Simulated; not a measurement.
# Optical spectrum of GaN, level by level

How far do the settings move the optical read-outs of GaN?

Calculated with an electronic-structure code; DFT, PBE, plane-wave PAW, default files, scalar-relativistic, independent-particle optical response without local fields.

**1. Set-up**

Symmetry: F-43m, No. 216, cubic system. Conventional cell: a = 4.507 Å, b = 4.507 Å, c = 4.507 Å, α = 90.00°, β = 90.00°, γ = 90.00°. Nearest to Ga lie 4 N at 1.95 Å. Nearest to N lie 4 Ga at 1.95 Å. Farther neighbours and most contacts between anions are not listed.

As a file:

```cif
data_structure
_symmetry_space_group_name_H-M 'F-43m'
_symmetry_Int_Tables_number 216
_cell_length_a 4.5070
_cell_length_b 4.5070
_cell_length_c 4.5070
_cell_angle_alpha 90.000
_cell_angle_beta 90.000
_cell_angle_gamma 90.000
_cell_volume 91.55
loop_
_atom_site_label
_atom_site_type_symbol
_atom_site_symmetry_multiplicity
_atom_site_Wyckoff_symbol
_atom_site_fract_x
_atom_site_fract_y
_atom_site_fract_z
_atom_site_occupancy
Ga1 Ga 4 a 0.00000 0.00000 0.00000 1
N1 N 4 d 0.25000 0.25000 0.75000 1
```

**2. Spectrum**

With the density converged, the vertical transitions are summed over the zone.

File input.yaml:

```yaml
crystal:
  lattice:
    - [0.0, 2.2535006075, 2.2535006075]
    - [2.2535006075, 0.0, 2.2535006075]
    - [2.2535006075, 2.2535006075, 0.0]
  atoms:
    - { symbol: Ga, position: [0.0, 0.0, 0.0] }
    - { symbol: "N", position: [0.25, 0.25, 0.25] }
kpoints:
  mp_grid: { grid: [9, 9, 9] }
scf:
  occupations: { method: fixed }
hamiltonian:
  xc: pbe
  pseudopotentials: { kind: paw }
output:
  optics:
    e_range: [0, 22]
    de: 0.05
    sigma: 0.1
    nscf_kmesh: { grid: [14, 14, 14] }
    bands: { spectra_wanted_up_to: 22 }
```

Launch:

```console
$ dft run input.yaml --threads 4 --pin off --max-ram 8192MiB --backend cpu --events-out ev --progress --plain --runs-dir out
```

Numbers of over 12 decimals in the logs are rounded to 6 here.

What it wrote:

```text
[...]
Crystal: 2 atoms, lattice volume = 22.888 Å³
Basis set: ecut = 420 eV, 459 PW (Γ)
Bands: 13, of which v1, the nominal top of the filled ones, is band 9 counted from 1 (8 counted from 0)
[...]
Space group: F-43m (ITA 216), of the structure as read, at distance tolerance 2.8e-5 Å
k-points: 35 of 729 (time reversal used)
[...]
preconditioner: auto → none  [insulator: Δε(μ)=1.714 eV  Ē_g=18.753 eV  n_scr=8 (ndim 8)  ℏωp=32.9 eV  f_vac=0.001  ε∞_Penn≈4.1]
[...]
SCF 1 converged in 8 iterations: F = -4167.897981 eV  dr2 = 2.22e-12
[...]
SCF converged after 8 iterations
Free energy (F): -4167.897981 eV
[...]
Fermi energy:    9.650016 eV
[...]
(head of the table of spectra)
# eps_inf(xx yy zz) = 6.093185 6.093185 6.093185
# eps_inf_bands = all
# eps_inf_summed_bands(xx yy zz) = 6.007639 6.007639 6.007639
# eps_inf_completed(xx yy zz) = 6.093185 6.093185 6.093185
# k_sum = mesh_cells
# eps2_relative_error = 0.0007
# eps_inf_relative_error = 0.0037
# f_sum_n_eff(xx yy zz) = 8.306306 8.306306 8.306306 of n_electrons = 18.000000
# f_sum_n_eff_momentum_only(xx yy zz) = 7.538432 7.538432 7.538432
# n_bands = 24
# n_bands_set_by = photon_energy
# valid_up_to_ev = 36.206577
# evaluated_top_ev = 61.700000
# all_electron_strengths = true
# band_completion = completed
# lanczos_steps = 7
# wanted_up_to_ev = 22.000000
# change_inside_cells = 0.0004 (estimated)
```

Run time: 6.5 s. Hardware: 4 threads of Intel Xeon Platinum 8375C at 2.90GHz (Ice Lake), shared host; peak memory 0.69 GiB.

This step gave:

* electronic dielectric constant ε∞, mean over x, y and z (by symmetry where fewer were run): 6.093
* absorption onset, first axis (α over 10⁴ cm⁻¹, or the direct gap if that lies higher): 1.742 eV
* main peak of Im epsilon, first axis: 9.017 eV
* photocurrent from vertical transitions in a film 500 nm thick on a perfect mirror (two passes), AM1.5G, no front reflection, all carriers collected: 20.79 mA/cm²
* least direct gap on the mesh: 1.717 eV
* bands summed: 24
* spectra valid up to: 36.21 eV
* program's estimate of the k-sum error in Im epsilon: 0.07 %
* electrons in the f-sum: 8.306

The Im ε, any direction has structure finer than the step of the table below, so its rows give means over 0.5 eV, whole bins alone (the curve runs from 0 to 22 eV). Peaks (eV: height): 7.25: 8.42, 9.00: 9.93, 11.40: 8.12.

Table of Im ε, any direction by photon energy; means over each step:

photon energy (eV), Im ε, any direction and a bar:
```
      1.0       0.00 
      1.5       0.04 
      2.0       0.89 ###
      2.5       1.33 #####
      3.0       1.53 ######
      3.5       1.70 ######
      4.0       1.89 #######
      4.5       2.17 ########
      5.0       2.66 ##########
      5.5       4.15 ###############
      6.0       5.45 ####################
      6.5       8.01 #############################
      7.0       8.30 ##############################
      7.5       7.99 #############################
      8.0       5.22 ###################
      8.5       3.44 ############
      9.0       8.12 #############################
      9.5       7.51 ###########################
     10.0       6.11 ######################
     10.5       4.62 #################
     11.0       5.11 ##################
     11.5       7.23 ##########################
     12.0       5.09 ##################
     12.5       3.38 ############
     13.0       2.51 #########
     13.5       2.02 #######
     14.0       1.52 ######
     14.5       1.20 ####
     15.0       0.90 ###
     15.5       0.83 ###
     16.0       0.81 ###
     16.5       0.73 ###
     17.0       0.73 ###
     17.5       0.82 ###
     18.0       0.79 ###
     18.5       0.61 ##
     19.0       0.57 ##
     19.5       0.43 ##
     20.0       0.38 #
     20.5       0.49 ##
     21.0       0.63 ##
     21.5       0.47 ##
```

**3. Sum at the mesh points, 13×13×13**

Without k·p interpolation the sum runs over the mesh points alone, as most programs do it; it is cheaper and noisier.

Changes to input.yaml since step 2:

```diff
@@ -20,3 +20,4 @@
     sigma: 0.1
-    nscf_kmesh: { grid: [14, 14, 14] }
+    nscf_kmesh: { grid: [13, 13, 13] }
+    kdotp_interpolation: "off"
     bands: { spectra_wanted_up_to: 22 }
```

What it wrote:

```text
[...]
Crystal: 2 atoms, lattice volume = 22.888 Å³
Basis set: ecut = 420 eV, 459 PW (Γ)
Bands: 13, of which v1, the nominal top of the filled ones, is band 9 counted from 1 (8 counted from 0)
[...]
k-points: 35 of 729 (time reversal used)
[...]
SCF 1 converged in 8 iterations: F = -4167.897981 eV  dr2 = 2.22e-12
[...]
SCF converged after 8 iterations
Free energy (F): -4167.897981 eV
[...]
Fermi energy:    9.650016 eV
[...]
(head of the table of spectra)
# eps_inf(xx yy zz) = 6.118751 6.118751 6.118751
# eps_inf_bands = all
# eps_inf_summed_bands(xx yy zz) = 6.033240 6.033240 6.033240
# eps_inf_completed(xx yy zz) = 6.118751 6.118751 6.118751
# k_sum = mesh_points (output.optics.kdotp_interpolation: off)
# eps_inf_relative_error = 0.0105
# f_sum_n_eff(xx yy zz) = 8.304217 8.304217 8.304217 of n_electrons = 18.000000
# f_sum_n_eff_momentum_only(xx yy zz) = 7.541210 7.541210 7.541210
# n_bands = 24
# n_bands_set_by = photon_energy
# valid_up_to_ev = 36.371975
# evaluated_top_ev = 61.700000
# all_electron_strengths = true
# band_completion = completed
# lanczos_steps = 7
# wanted_up_to_ev = 22.000000
```

The job ended after 2.5 s (4 threads; peak memory 0.4 GiB).

Read-outs, printed or worked out from the files:

| Item | Value |
| --- | --- |
| electronic dielectric constant ε∞, mean over x, y and z (by symmetry where fewer were run) | 6.119 |
| spectra valid up to | 36.37 eV |
| electrons in the f-sum | 8.304 |

The sum runs over mesh points 0.19 Å⁻¹ apart with no interpolation, so peaks are partly noise of the mesh and static values carry its error.

The Im ε has structure finer than the step of the table below, so its rows give means over 0.5 eV, whole bins alone (the curve runs from 0 to 22 eV). Peaks (eV: height): base run 7.25: 8.42, 9.00: 9.93, 11.40: 8.12; sum at the mesh points, 13×13×13 6.05: 9.47, 6.80: 9.93, 7.20: 11.4, 7.70: 9.44, 7.95: 8.72, 9.05: 9.06, 9.45: 8.63.

The runs together. The Im ε by photon energy; means over each step:

```csv
photon energy (eV),base run,"sum at the mesh points, 13×13×13"
1.0,0,0
1.5,0.0412,0.395
2.0,0.885,0.263
2.5,1.33,1.87
3.0,1.53,1.02
3.5,1.70,2.42
4.0,1.89,1.07
4.5,2.17,2.68
5.0,2.66,2.66
5.5,4.15,3.33
6.0,5.45,6.71
6.5,8.01,7.29
7.0,8.30,9.19
7.5,7.99,6.92
8.0,5.22,5.94
8.5,3.44,3.12
9.0,8.12,7.94
9.5,7.51,7.75
10.0,6.11,6.06
10.5,4.62,4.21
11.0,5.11,5.64
11.5,7.23,6.92
12.0,5.09,5.49
12.5,3.38,2.86
13.0,2.51,2.93
13.5,2.02,1.84
14.0,1.52,1.50
14.5,1.20,1.25
15.0,0.904,0.942
15.5,0.832,0.703
16.0,0.814,0.920
16.5,0.731,0.722
17.0,0.726,0.777
17.5,0.818,0.724
18.0,0.785,0.838
18.5,0.615,0.601
19.0,0.572,0.614
19.5,0.434,0.376
20.0,0.380,0.404
20.5,0.492,0.465
21.0,0.631,0.684
21.5,0.466,0.438
```

ε∞ goes from 6.09 to 6.12 and the least direct gap stays at 1.72 eV, in 38 % of the base run's time.

**4. Norm-conserving files**

The geometry of step 2 again, with the potentials and the cutoff changed.

Another family of potentials for the same physics.

This step: DFT, PBE, plane waves, norm-conserving files, scalar-relativistic, independent-particle optical response without local fields.

input.yaml, the sections that differ from step 3:

```yaml
hamiltonian:
  xc: pbe
  pseudopotentials: { kind: nc }
output:
  optics:
    e_range: [0, 22]
    de: 0.05
    sigma: 0.1
    nscf_kmesh: { grid: [14, 14, 14] }
    bands: { spectra_wanted_up_to: 22 }
# crystal, kpoints, scf: as in step 3
```

The cutoff isn't typed and follows the default for these files.

What it wrote:

```text
[...]
Crystal: 2 atoms, lattice volume = 22.888 Å³
Basis set: ecut = 1240 eV, 2229 PW (Γ)
Bands: 13, of which v1, the nominal top of the filled ones, is band 9 counted from 1 (8 counted from 0)
[...]
k-points: 35 of 729 (time reversal used)
[...]
SCF 1 converged in 7 iterations: F = -2376.333701 eV  dr2 = 3.35e-8
[...]
SCF converged after 7 iterations
Free energy (F): -2376.333701 eV
[...]
Fermi energy:    10.594629 eV
[...]
(head of the table of spectra)
# eps_inf(xx yy zz) = 6.168094 6.168094 6.168094
# eps_inf_bands = all
# eps_inf_summed_bands(xx yy zz) = 6.051860 6.051860 6.051860
# eps_inf_completed(xx yy zz) = 6.168094 6.168094 6.168094
# k_sum = mesh_cells
# eps2_relative_error = 0.0007
# eps_inf_relative_error = 0.0037
# f_sum_n_eff(xx yy zz) = 9.350510 9.350510 9.350510 of n_electrons = 18.000000
# f_sum_n_eff_momentum_only(xx yy zz) = 8.454794 8.454794 8.454794
# n_bands = 25
# n_bands_set_by = photon_energy
# valid_up_to_ev = 36.511385
# evaluated_top_ev = 61.900000
# band_completion = completed
# lanczos_steps = 12
# wanted_up_to_ev = 22.000000
# change_inside_cells = 0.0002 (estimated)
```

Wall time 12 s (4 threads); peak memory 0.79 GiB; 44 s of CPU time.

Read-outs, printed or worked out from the files:

- electronic dielectric constant ε∞, mean over x, y and z (by symmetry where fewer were run): 6.168
- absorption onset, first axis (α over 10⁴ cm⁻¹, or the direct gap if that lies higher): 1.764 eV
- main peak of Im epsilon, first axis: 9.016 eV
- photocurrent from vertical transitions in a film 500 nm thick on a perfect mirror (two passes), AM1.5G, no front reflection, all carriers collected: 20.20 mA/cm²
- least direct gap on the mesh: 1.738 eV
- bands summed: 25
- spectra valid up to: 36.51 eV
- electrons in the f-sum: 9.351

The Im ε has structure finer than the step of the table below, so its rows give means over 0.5 eV, whole bins alone (the curve runs from 0 to 22 eV). Peaks (eV: height): base run 7.25: 8.42, 9.00: 9.93, 11.40: 8.12; norm-conserving files 7.25: 8.40, 9.00: 9.97, 11.40: 8.24.

The runs together. Table of Im ε by photon energy; means over each step:

```csv
photon energy (eV),base run,norm-conserving files
1.0,0,0
1.5,0.0412,0.0282
2.0,0.885,0.839
2.5,1.33,1.30
3.0,1.53,1.51
3.5,1.70,1.69
4.0,1.89,1.88
4.5,2.17,2.15
5.0,2.66,2.64
5.5,4.15,4.10
6.0,5.45,5.42
6.5,8.01,7.97
7.0,8.30,8.28
7.5,7.99,7.98
8.0,5.22,5.23
8.5,3.44,3.42
9.0,8.12,8.15
9.5,7.51,7.52
10.0,6.11,6.12
10.5,4.62,4.68
11.0,5.11,5.21
11.5,7.23,7.34
12.0,5.09,5.17
12.5,3.38,3.44
13.0,2.51,2.55
13.5,2.02,2.05
14.0,1.52,1.55
14.5,1.20,1.22
15.0,0.904,0.919
15.5,0.832,0.839
16.0,0.814,0.819
16.5,0.731,0.733
17.0,0.726,0.736
17.5,0.818,0.845
18.0,0.785,0.828
18.5,0.615,0.674
19.0,0.572,0.627
19.5,0.434,0.490
20.0,0.380,0.412
20.5,0.492,0.476
21.0,0.631,0.685
21.5,0.466,0.532
```

ε∞ goes from 6.09 to 6.17, the least direct gap goes from 1.72 to 1.74 eV, the onset goes from 1.74 to 1.76 eV and the main peak stays at 9.02 eV, at 1.8 times the base run's time.

**5. The ladder**

Times are for 4 threads of Intel Xeon Platinum 8375C at 2.90GHz (Ice Lake), shared host. The runs compared:

```csv
no.,run,"electronic dielectric constant ε∞, mean over x, y and z (by symmetry where fewer were run)",least direct gap on the mesh (eV),time,memory (GiB)
1,spectrum,6.093,1.717,6.5 s,0.69
2,"sum at the mesh points, 13×13×13 (k not converged)",6.119,1.717,2.5 s,0.40
3,norm-conserving files,6.168,1.738,12 s,0.79
```

**6. What came out**

```
electronic dielectric constant ε∞, mean over x, y and z (by symmetry where fewer were run) (independent particles)                                  : 6.09
absorption onset, first axis (α over 10⁴ cm⁻¹, or the direct gap if that lies higher)                                                               : 1.74 eV
main peak of Im epsilon, first axis                                                                                                                 : 9.02 eV
photocurrent from vertical transitions in a film 500 nm thick on a perfect mirror (two passes), AM1.5G, no front reflection, all carriers collected : 20.8 mA/cm²
```

**Reading.** ε∞ moves most in “norm-conserving files” (+1 %). It changes by under 1 % in “sum at the mesh points, 13×13×13”. The absorption coefficient passes 10⁴ cm⁻¹ at 1.74 eV, inside the visible range. Excitons and phonon-assisted transitions are missing, and so are local fields; PBE gaps are as a rule too small, which pulls the onset down and ε∞ up. In the base run ε includes the program's bounded estimate of what the bands above those summed add.

[Logs are printed without paths, hosts, clocks, repeated set-up lines and the standing remarks that a program may print on its own settings, such as how far it seeks lower states.]

[Hosts, paths, dates, database ids (printed as entryN), source tags and the programs' standing remarks are cut or masked in the printed files.]
